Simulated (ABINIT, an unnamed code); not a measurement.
# RbCl (Fm-3m): one GW calculation in two programs, part 2 of 2

Aim: repeat a many-body step on RbCl (Fm-3m) in a second program.

ABINIT 10.8.3 and the unnamed code; PBE and many-body steps on it, plane waves. Known limits of the many-body steps: not at the basis limit; no spin-orbit coupling.

So far. Step 3 (Screening, 4×4×4 mesh, 535 bands, screening to 283 eV): Local fields lower ε∞ by 16 %. Step 4 (ABINIT, norm-conserving, Godby-Needs plasmon pole): The gap on the mesh goes from 5.00 eV to 7.93 eV, a correction of +2.92 eV.

## (6) ABINIT, norm-conserving, contour deformation

This step: G0W0 on PBE, plane waves, norm-conserving pseudopotentials.

run.abi

```
acell 3*1.0 Angstrom
rprim 
  0.000000000000 3.289500000000 3.289500000000
  3.289500000000 0.000000000000 3.289500000000
  3.289500000000 3.289500000000 -0.000000000000
ntypat 2
znucl 37 17
natom 2
typat 1 2
xred 
  0.000000000000 0.000000000000 0.000000000000
  0.500000000000 0.500000000000 0.500000000000
pp_dirpath "pseudos"
pseudos "Rb.upf, Cl.upf"
ecut 25
ngkpt 4 4 4
nshiftk 1
shiftk 0 0 0
kptopt 1
chksymbreak 0
istwfk *1
occopt 1
irdwfk 1
optdriver 4
nband 535
gwcalctyp 2
ecutsigx 25
symsigma 1
nkptgw 1
kptgw 
  0.0000000000 0.0000000000 0.0000000000
bdgw 
  6 12
ecuteps 10.4
irdscr 1
gwmem 01
indata_prefix "in"
outdata_prefix "out"
tmpdata_prefix "tmp"
```

The run is started by

```console
> OMP_NUM_THREADS=1 mpirun -n 4 abinit run.abi > log
```

Numbers of over 12 decimals in the logs are rounded to 6 here.

The log of the run:

```text
.Version 10.8.3 of ABINIT. v10.8.2 released Aug 2026.

 Symmetries : space group Fm -3 m (#225); Bravais cF (face-center cubic)
[... echo of the input left out ...]
== DATASET  1 ==================================================================
-   mpi_nproc: 4, omp_nthreads: 1 (-1 if OMP is not activated)

--- !DatasetInfo
iteration_state: {dtset: 1, }
dimensions: {natom: 2, nkpt: 8, mband: 535, nsppol: 1, nspinor: 1, nspden: 1, mpw: 2884, }
cutoff_energies: {ecut:  25.0, pawecutdg:  -1.0, }
electrons: {nelect:   1.60000000E+01, charge:   0.00000000E+00, occopt:   1.00000000E+00, tsmear:   1.00000000E-02, }

 SIGMA: Calculation of the GW corrections

 Based on a program developped by R.W. Godby, V. Olevano, G. Onida, and L. Reining.
 Incorporated in ABINIT by V. Olevano, G.-M. Rignanese, and M. Torrent.
.Using double precision arithmetic ; gwpc =  8

[... cell and pseudopotentials left out ...]
--------------------------------------------------------------------------------

 ==== K-mesh for the wavefunctions ====
 Number of points in the irreducible wedge :     8
[... list of points left out ...]
 Together with 48 symmetry operations and time-reversal symmetry
 yields    64 points in the full Brillouin Zone.

 ==== Q-mesh for screening function ====
 Number of points in the irreducible wedge :     8
[... list of points left out ...]
 Together with 48 symmetry operations and time-reversal symmetry
 yields    64 points in the full Brillouin Zone.

 vcoul_init : cutoff-mode = AUXILIARY_FUNCTION
 q-points for optical limit:   1
     1)      0.000010    0.000020    0.000030
 setmesh: FFT mesh size selected  =    40x   40x   40
          total number of points  =        64000

 Number of electrons calculated from density =   16.0000; Expected =   16.0000
[...]
number of symmetry operations                      48
 number of k-points in BZ                           64
 number of q-points in BZ                           64
 number of frequencies for dSigma/dE                 9
 frequency step for dSigma/dE [eV]                0.25
 number of omega for Sigma on real axis              0
 max omega for Sigma on real axis  [eV]           0.00
 zcut for avoiding poles [eV]                     0.10

 EPSILON^-1 parameters (SCR file):
 dimension of the eps^-1 matrix on file            749
 dimension of the eps^-1 matrix used               749
 number of plane-waves for wavefunctions          2837
 number of bands                                   535
 number of q-points in IBZ                           8
 number of frequencies                              24
 number of real frequencies                         16
 number of imag frequencies                          8

 matrix elements of self-energy operator (all in [eV])

 Perturbative Calculation

--- !SelfEnergy_ee
iteration_state: {dtset: 1, }
kpoint     : [   0.000,    0.000,    0.000, ]
spin       : 1
KS_gap     :    5.003
QP_gap     :    7.844
Delta_QP_KS:    2.841
data: !SigmaeeData |
     Band     E0 <VxcDFT>   SigX SigC(E0)      Z dSigC/dE  Sig(E)    E-E0       E
        6  -1.409 -14.024 -18.548   1.664   0.790  -0.266 -16.283  -2.258  -3.667
        6   0.000   0.000   0.000   0.000   0.000   0.000   0.000   0.000   0.000
        7  -1.409 -14.024 -18.548   1.664   0.790  -0.266 -16.283  -2.258  -3.667
[...]
12   6.578  -7.734  -3.429  -2.965   0.861  -0.161  -6.580   1.154   7.733
       12   0.000   0.000   0.000  -0.001   0.000   0.000  -0.001  -0.001  -0.001

== END DATASET(S) ==============================================================
================================================================================

 -outvars: echo values of variables after computation  --------
           etotal      0.0000000000E+00
            nband         535
             nkpt           8
          spgroup         225
 [... the other variables as echoed above ...]

 Calculation completed.
```

Numbers from this step:

* G0W0 gap on the points computed: 7.843 eV
* starting gap on the mesh: 5.003 eV
* k of the valence top: 0, 0, 0
* k of the conduction bottom: 0, 0, 0
* Z at the valence top: 0.79
* Z at the conduction bottom: 0.867
* least direct G0W0 gap on the computed points: 7.843 eV

Against G0W0 in ABINIT (4×4×4 mesh, 535 bands, screening to 283 eV, Godby-Needs plasmon pole), the gap moves by −0.083 eV.

## (7) the unnamed code, norm-conserving, Godby-Needs plasmon pole

This step: unnamed code; G0W0 on PBE, plane waves, norm-conserving pseudopotentials.

Now the one-shot GW correction: screening in the RPA, then the self-energy of the levels asked for.

input.yaml

```yaml
crystal:
  lattice:
    - [0.0, 3.2895, 3.2895]
    - [3.2895, 0.0, 3.2895]
    - [3.2895, 3.2895, 0.0]
  atoms:
    - { symbol: Rb, position: [0.0, 0.0, 0.0] }
    - { symbol: Cl, position: [0.5, 0.5, 0.5] }
kpoints:
  mp_grid: { grid: [4, 4, 4] }
hamiltonian:
  xc: pbe
  pseudopotentials: { kind: nc, accuracy: standard }
scf:
  occupations: { method: fixed }
gw:
  n_empty_bands: 527
  ecut_chi: 283.0
  qp_bands: [v2, c2]
  qp_kpoints: [[0.0, 0.0, 0.0]]
  screening: { model: godby_needs }
  pair_densities: pseudo
  plasmon_pole_fit_frequency: 17.6038
basis:
  ecutwfc: 680.28
```

The run is started by

```console
> dft run input.yaml --threads 4 --pin off --max-ram 14745MiB --backend cpu --events-out ev --progress --plain --runs-dir out
```

The log of the run:

```text
Warning: basis.ecutwfc = 680.28 eV is below the records' recommended 789.130201 eV, and the density's cutoff is lower with it unless basis.ecutrho_ratio is high enough to keep the records' density cutoff: compare with a run at a higher cutoff
Engine: dft, x86_64-unknown-linux-gnu
Pseudopotentials: kind: nc
Pseudopotential: Rb, nc, valence charge 9, recommended cutoff 630 eV (normal), Rb.nc.paw (PseudoDojo's, or run here from an input of PseudoDojo's; its table is named by hamiltonian.pseudopotentials.accuracy)
Pseudopotential: Cl, nc, valence charge 7, recommended cutoff 789.130201 eV (normal), Cl.nc.paw (PseudoDojo's, or run here from an input of PseudoDojo's; its table is named by hamiltonian.pseudopotentials.accuracy)
Functional definition: PBE
  parameter kappa = 0.804
  parameter beta = 0.066725
  exchange = pbe_x(kappa = kappa, mu = beta*pi^2/3)
  correlation = pbe_c(beta = beta)
Crystal: 2 atoms, lattice volume = 71.190 Å³
Basis set: ecut = 680.28 eV, 2837 PW (Γ)
Bands: 12, of which v1, the nominal top of the filled ones, is band 8 counted from 1 (7 counted from 0)
Symmetry: 48 space group operations
Space group: Fm-3m (ITA 225), of the structure as read, at distance tolerance 4.1e-5 Å
k-points: 8 of 64
Non-local potential: Rb, projectors of the file, l = 0: 2, l = 1: 2, l = 2: 2, l = 3: 1
Non-local potential: Cl, projectors of the file, l = 0: 2, l = 1: 2, l = 2: 2
Initial density: superposition of atomic densities (chi_scale 0.1, normalization cell, long waves kept (reshape's long-wave potential 0.00 eV rms))
Initial wavefunctions: pseudopotential atomic-orbital guess
Functional: x = pbe(κ = 0.804, μ = 0.219515), c = pbe(β = 0.066725)
SCF iter   1: F=—  HF=-1185.608189 eV  |F-HF|=—  |Δ(HF+E_count)|=         —  Δρ=3.69e-2  dr2=1.69e0  ethr=3.10e-3  ⟨swp⟩=5.4  Hψ=562  notcnv=0  defer=8
preconditioner: auto → none  [insulator: Δε(μ)=3.650 eV  Ē_g=13.587 eV  n_scr=14 (ndim 8)  ℏωp=16.5 eV  f_vac=0.000  ε∞_Penn≈2.5]
SCF iter   2: F=—  HF=-1184.943163 eV  |F-HF|=—  |Δ(HF+E_count)|=   6.65e-1  Δρ=9.54e-3  dr2=1.12e-1  ethr=3.10e-3  ⟨swp⟩=3.1  Hψ=278  notcnv=0  defer=12
SCF iter   3: F=—  HF=-1184.930016 eV  |F-HF|=—  |Δ(HF+E_count)|=   1.31e-2  Δρ=3.70e-3  dr2=1.25e-2  ethr=7.00e-4  ⟨swp⟩=2.0  Hψ=142  notcnv=0  defer=14
SCF iter   4: F=—  HF=-1184.937400 eV  |F-HF|=—  |Δ(HF+E_count)|=   7.38e-3  Δρ=1.09e-3  dr2=1.15e-3  ethr=7.79e-5  ⟨swp⟩=3.8  Hψ=175  notcnv=0  defer=14
SCF iter   5: F=—  HF=-1184.938710 eV  |F-HF|=—  |Δ(HF+E_count)|=   1.31e-3  Δρ=1.05e-4  dr2=1.22e-5  ethr=7.22e-6  ⟨swp⟩=4.1  Hψ=186  notcnv=0  defer=14
SCF iter   6: F=—  HF=-1184.938743 eV  |F-HF|=—  |Δ(HF+E_count)|=   3.32e-5  Δρ=1.20e-5  dr2=1.05e-7  ethr=6.25e-10  ⟨swp⟩=6.9  Hψ=691  notcnv=0
SCF iter   7: F=-1184.938743 eV  HF=-1184.938743 eV  |F-HF|=9.31e-10  |Δ(HF+E_count)|=   3.49e-8  Δρ=2.68e-6  dr2=4.65e-9  ethr=6.25e-10  ⟨swp⟩=3.6  Hψ=317  notcnv=0
SCF 1 converged in 7 iterations: F = -1184.938743 eV  dr2 = 4.65e-9
NSCF: frozen V_eff on 8 k-points
G₀W₀ screening: q 1/8
[... further progress lines ...]
NSCF: frozen V_eff on 1 k-points
SCF converged after 7 iterations
Free energy (F): -1184.938743 eV
Harris-Foulkes:  -1184.938743 eV  (|F-HF|=9.31e-10)
Internal energy: -1184.938743 eV  (E = F + TS)
E sigma→0 (E₀):  -1184.938743 eV
Fermi energy:    1.059992 eV
--- Per-component energies (eV) ---
  E_band       = -105.017129
  E_kinetic    = 351.030064
  E_local      = -668.281381  (includes V_loc(G=0)·N_el)
  E_nonlocal   = 33.517920
  E_hartree    = 215.077420
  E_xc         = -313.743386
  E_vxc        = -251.439473  (∫ρ·V_xc dr)
  E_ewald      = -802.539380
  E_smearing   = -0.000000  (= −TS)
  E_closure    = 0.000000  (closes the sum)
  Σ components = -1184.938743   (vs F -1184.938743, Δ=0.00e0)
--- Band table (eV; the first three rows and the last of 8) ---
  k-point 0: bands = [... 4 lower, -6.9104, 1.0600, 1.0600, 1.0600, 6.0641, 9.0488, 9.0488, 9.0488]
  k-point 1: bands = [... 4 lower, -6.8969, 0.5818, 0.8854, 0.8854, 7.3267, 8.8259, 9.8046, 9.8046]
  k-point 2: bands = [... 4 lower, -6.8840, 0.2001, 0.7231, 0.7231, 8.8065, 9.0428, 11.2215, 11.2215]
  k-point 7: bands = [... 4 lower, -6.8984, 0.6200, 0.8231, 0.8231, 8.7301, 8.7301, 10.3969, 10.4288]
--- G₀W₀: ω_p = 17.6038 eV, 64 q-points, 527 empty bands' worth ---
  eigenvalues of the whole cell's RPA ε∞ on this k-mesh (on a slab, of 1 + 4πα/V) = 2.1860, 2.1860, 2.1860; static W/v taken at q = 0 is 0.457458
  GN-PPA: 14542838/37869211 pairs with Re ω̃² < 0 across q-mesh
  bands read: the sum over 535 bands ends inside a degenerate multiplet in 1 slot, whose members it reads at an even weight; the widest, k=2: bands 535 to 536 (counted from 1) at 1/2 each
    ik  band        ε_KS         Σx   Σc(E_QP)       V_xc       Z   E_QP_lin       E_QP  E_QP is
     0     7      1.0600   -18.6460     2.2690   -14.0234  0.8037    -1.3407    -1.2935  root
     0     8      1.0600   -18.6460     2.2690   -14.0234  0.8037    -1.3407    -1.2935  root
     0     9      6.0641    -2.9997    -3.0395    -6.5900  0.8736     6.6163     6.6148  root
     0    10      9.0488    -3.4301    -3.1913    -7.7344  0.8695    10.1684    10.1617  root
```

Run time: 34 s. Hardware: 4 threads; peak memory 2.1 GiB.

Numbers from this step:

```yaml
g0w0_gap_on_the_points_computed: 7.908 eV
starting_gap_on_the_mesh: 5.004 eV
z_at_the_valence_top: 0.8037
z_at_the_conduction_bottom: 0.8736
k_of_the_valence_top: 0, 0, 0
k_of_the_conduction_bottom: 0, 0, 0
gap_by_the_linearised_equation: 7.957 eV
```

Against G0W0 in ABINIT (4×4×4 mesh, 535 bands, screening to 283 eV, Godby-Needs plasmon pole), the gap moves by −0.018 eV.

## (8) the unnamed code, PAW, contour deformation

This step: G0W0 on PBE, plane waves, PAW.

input.yaml, the sections that differ from step 7:

```yaml
hamiltonian:
  xc: pbe
gw:
  n_empty_bands: 527
  ecut_chi: 283.0
  qp_bands: [v2, c2]
  qp_kpoints: [[0.0, 0.0, 0.0]]
  screening: { model: contour_deformation }
# crystal, kpoints, scf: as in step 7
# basis: removed
```

The log of the run:

```text
[...]
Crystal: 2 atoms, lattice volume = 71.190 Å³
Basis set: ecut = 420 eV, 1411 PW (Γ)
Bands: 12, of which v1, the nominal top of the filled ones, is band 8 counted from 1 (7 counted from 0)
Symmetry: 48 space group operations
[...]
k-points: 8 of 64
[...]
SCF iter   1: F=—  HF=-4350.754445 eV  |F-HF|=—  |Δ(HF+E_count)|=         —  Δρ=1.96e-4  dr2=3.31e-5  ethr=1.77e-3  ⟨swp⟩=5.9  Hψ=539  notcnv=0  defer=14
[...]
SCF iter   6: F=-4350.754661 eV  HF=-4350.754661 eV  |F-HF|=6.19e-9  |Δ(HF+E_count)|=   3.46e-8  Δρ=2.88e-6  dr2=8.00e-9  ethr=6.25e-10  ⟨swp⟩=8.1  Hψ=473  notcnv=0
SCF 1 converged in 6 iterations: F = -4350.754661 eV  dr2 = 8.00e-9
[...]
NSCF: frozen V_eff on 8 k-points
G₀W₀ screening: q 1/8
[... further progress lines ...]
[...]
SCF converged after 6 iterations
Free energy (F): -4350.754661 eV
[...]
Internal energy: -4350.754661 eV  (E = F + TS)
E sigma→0 (E₀):  -4350.754661 eV
Fermi energy:    1.008380 eV
[...]
--- Band table (eV; the first three rows and the last of 8) ---
  k-point 0: bands = [... 4 lower, -6.9577, 1.0084, 1.0084, 1.0084, 6.0126, 8.9940, 8.9940, 8.9940]
  k-point 1: bands = [... 4 lower, -6.9442, 0.5299, 0.8336, 0.8336, 7.2758, 8.7721, 9.7499, 9.7499]
  k-point 2: bands = [... 4 lower, -6.9313, 0.1479, 0.6711, 0.6711, 8.7551, 8.9909, 11.1671, 11.1671]
  k-point 7: bands = [... 4 lower, -6.9457, 0.5680, 0.7717, 0.7717, 8.6768, 8.6768, 10.3442, 10.3757]
--- G₀W₀: contour deformation, 6 samples at zero and on the imaginary axis and 2 off it, 64 q-points, 527 empty bands' worth ---
[...]
0     7      1.0084   -20.6808     2.2454   -16.2279  0.7964    -1.2643    -1.1991  root
     0     8      1.0084   -20.6808     2.2454   -16.2279  0.7964    -1.2643    -1.1991  root
     0     9      6.0126    -4.0946    -3.0468    -7.6985  0.8701     6.5718     6.5696  root
     0    10      8.9940    -3.9093    -3.2628    -8.2420  0.8636    10.0734    10.0639  root
```

Wall time 47 s (4 threads); peak memory 1.1 GiB; 2.9 min of CPU time.

This step gave:

- G0W0 gap on the points computed: 7.769 eV
- starting gap on the mesh: 5.004 eV
- Z at the valence top: 0.7964
- Z at the conduction bottom: 0.8701
- k of the valence top: 0, 0, 0
- k of the conduction bottom: 0, 0, 0
- gap by the linearised equation: 7.836 eV

Against G0W0 in ABINIT (4×4×4 mesh, 535 bands, screening to 283 eV, contour deformation), the gap moves by −0.074 eV.

## (9) the unnamed code, norm-conserving, contour deformation

This step: G0W0 on PBE, plane waves, norm-conserving pseudopotentials.

Edit input.yaml of step 8 so:

```diff
@@ -12,2 +12,3 @@
   xc: pbe
+  pseudopotentials: { kind: nc, accuracy: standard }
 scf:
@@ -20 +21,4 @@
   screening: { model: contour_deformation }
+  pair_densities: pseudo
+basis:
+  ecutwfc: 680.28
```

The log of the run:

```text
[...]
Crystal: 2 atoms, lattice volume = 71.190 Å³
Basis set: ecut = 680.28 eV, 2837 PW (Γ)
Bands: 12, of which v1, the nominal top of the filled ones, is band 8 counted from 1 (7 counted from 0)
Symmetry: 48 space group operations
[...]
k-points: 8 of 64
[...]
k-point 7: bands = [... 4 lower, -6.8984, 0.6200, 0.8231, 0.8231, 8.7301, 8.7301, 10.3969, 10.4288]
[...]
0     7      1.0600   -18.6460     2.2156   -14.0234  0.7941    -1.4265    -1.3469  root
     0     8      1.0600   -18.6460     2.2156   -14.0234  0.7941    -1.4265    -1.3469  root
     0     9      6.0641    -2.9997    -3.0729    -6.5900  0.8696     6.5833     6.5815  root
     0    10      9.0488    -3.4301    -3.2451    -7.7344  0.8634    10.1172    10.1079  root
[key lines of the parts left out:]
SCF converged after 7 iterations
Free energy (F): -1184.938743 eV
Fermi energy:    1.059992 eV
```

It took 48 s on 4 threads; peak memory 2.1 GiB; 3.1 min of CPU time.

This step gave:

```yaml
g0w0_gap_on_the_points_computed: 7.928 eV
starting_gap_on_the_mesh: 5.004 eV
k_of_the_valence_top: 0, 0, 0
k_of_the_conduction_bottom: 0, 0, 0
gap_by_the_linearised_equation: 8.010 eV
```

Against G0W0 in ABINIT (4×4×4 mesh, 535 bands, screening to 283 eV, contour deformation), the gap moves by +0.085 eV.

## (10) Side by side

Times are wall times on the hardware named with each run, good to a factor of about two. A run's time includes the screening step that it read.

| run | mesh | bands | screening cutoff (eV) | DFT gap (eV) | gap on the mesh (eV) | direct (eV) | ε∞ used | time |
| --- | --- | --- | --- | --- | --- | --- | --- | --- |
| ABINIT, norm-conserving, Godby-Needs plasmon pole | 4×4×4 | 535 | 283 | 5.003 | 7.926 | 7.926 | 2.19 | - |
| ABINIT, norm-conserving, contour deformation | 4×4×4 | 535 | 283 | 5.003 | 7.843 | 7.843 | 2.21 | - |
| unnamed code, norm-conserving, Godby-Needs plasmon pole | 4×4×4 | 535 | 283 | 5.004 | 7.908 | - | 2.19 | 34 s |
| unnamed code, PAW, contour deformation | 4×4×4 | 535 | 283 | 5.004 | 7.769 | - | 2.19 | 47 s |
| unnamed code, norm-conserving, contour deformation | 4×4×4 | 535 | 283 | 5.004 | 7.928 | - | 2.19 | 48 s |

## (11) Summary of results

```yaml
abinit_norm_conserving_godby_needs_plasmon_pole: 7.926 eV
abinit_norm_conserving_contour_deformation: 7.843 eV
dft_norm_conserving_godby_needs_plasmon_pole: 7.908 eV
dft_paw_contour_deformation: 7.769 eV
dft_norm_conserving_contour_deformation: 7.928 eV
known_limits: not at the basis limit; no spin-orbit coupling
```

**Reading.** The unnamed code, norm-conserving, Godby-Needs plasmon pole lies −0.018 eV from ABINIT, norm-conserving, Godby-Needs plasmon pole; the starts differ by +0.001 eV and the shifts by −0.019 eV. The unnamed code solves the quasiparticle equation for its root while ABINIT linearises it; linearised, the unnamed code gives 7.957 eV, +0.031 eV from ABINIT. The unnamed code, PAW, contour deformation lies −0.074 eV from ABINIT, norm-conserving, contour deformation; the starts differ by +0.002 eV and the shifts by −0.076 eV. The unnamed code solves the quasiparticle equation for its root while ABINIT linearises it; linearised, the unnamed code gives 7.836 eV, −0.007 eV from ABINIT. The unnamed code, norm-conserving, contour deformation lies +0.085 eV from ABINIT, norm-conserving, contour deformation; the starts differ by +0.001 eV and the shifts by +0.084 eV. The unnamed code solves the quasiparticle equation for its root while ABINIT linearises it; linearised, the unnamed code gives 8.010 eV, +0.167 eV from ABINIT. Rows with PAW differ in potentials and in the treatment of core-valence exchange; only pairs with norm-conserving files and the same frequency model test the programs themselves. The unnamed code builds its density on the GW mesh itself and its time holds the whole chain; ABINIT read a density from a denser mesh. Bands and cutoff are finite, so the gap is not at the basis limit. The miss can reach some tenths of an eV and take either sign; the mesh is an error of its own. In the G0W0 runs levels were corrected at 1 k point alone, so a gap called «on the mesh» is the least over those, and an edge elsewhere would be missed. The many-body steps are scalar-relativistic: spin-orbit coupling is not in them.

[Paths, hosts, dates, memory and timing lines, banners, echoed tables and standing remarks are left out of the program output.]

[Logs are printed without paths, hosts, clocks, repeated set-up lines and the standing remarks that a program may print on its own settings, such as how far it seeks lower states.]

[Runs of the session that timed out or met a known fault of the program may be left out.]

[Hosts, paths, dates, database ids (printed as entryN), source tags and the programs' standing remarks are cut or masked in the printed files.]

[G0W0 gaps are taken among the corrected bands and points alone; a level outside them can change the order at an edge.]

[Where the unnamed code stands beside ABINIT at settings called matched, ABINIT's density can come from a denser mesh and the files from another edition; pairs whose starting gaps differed by over 0.03 eV were left out, so agreement reads better than it is.]
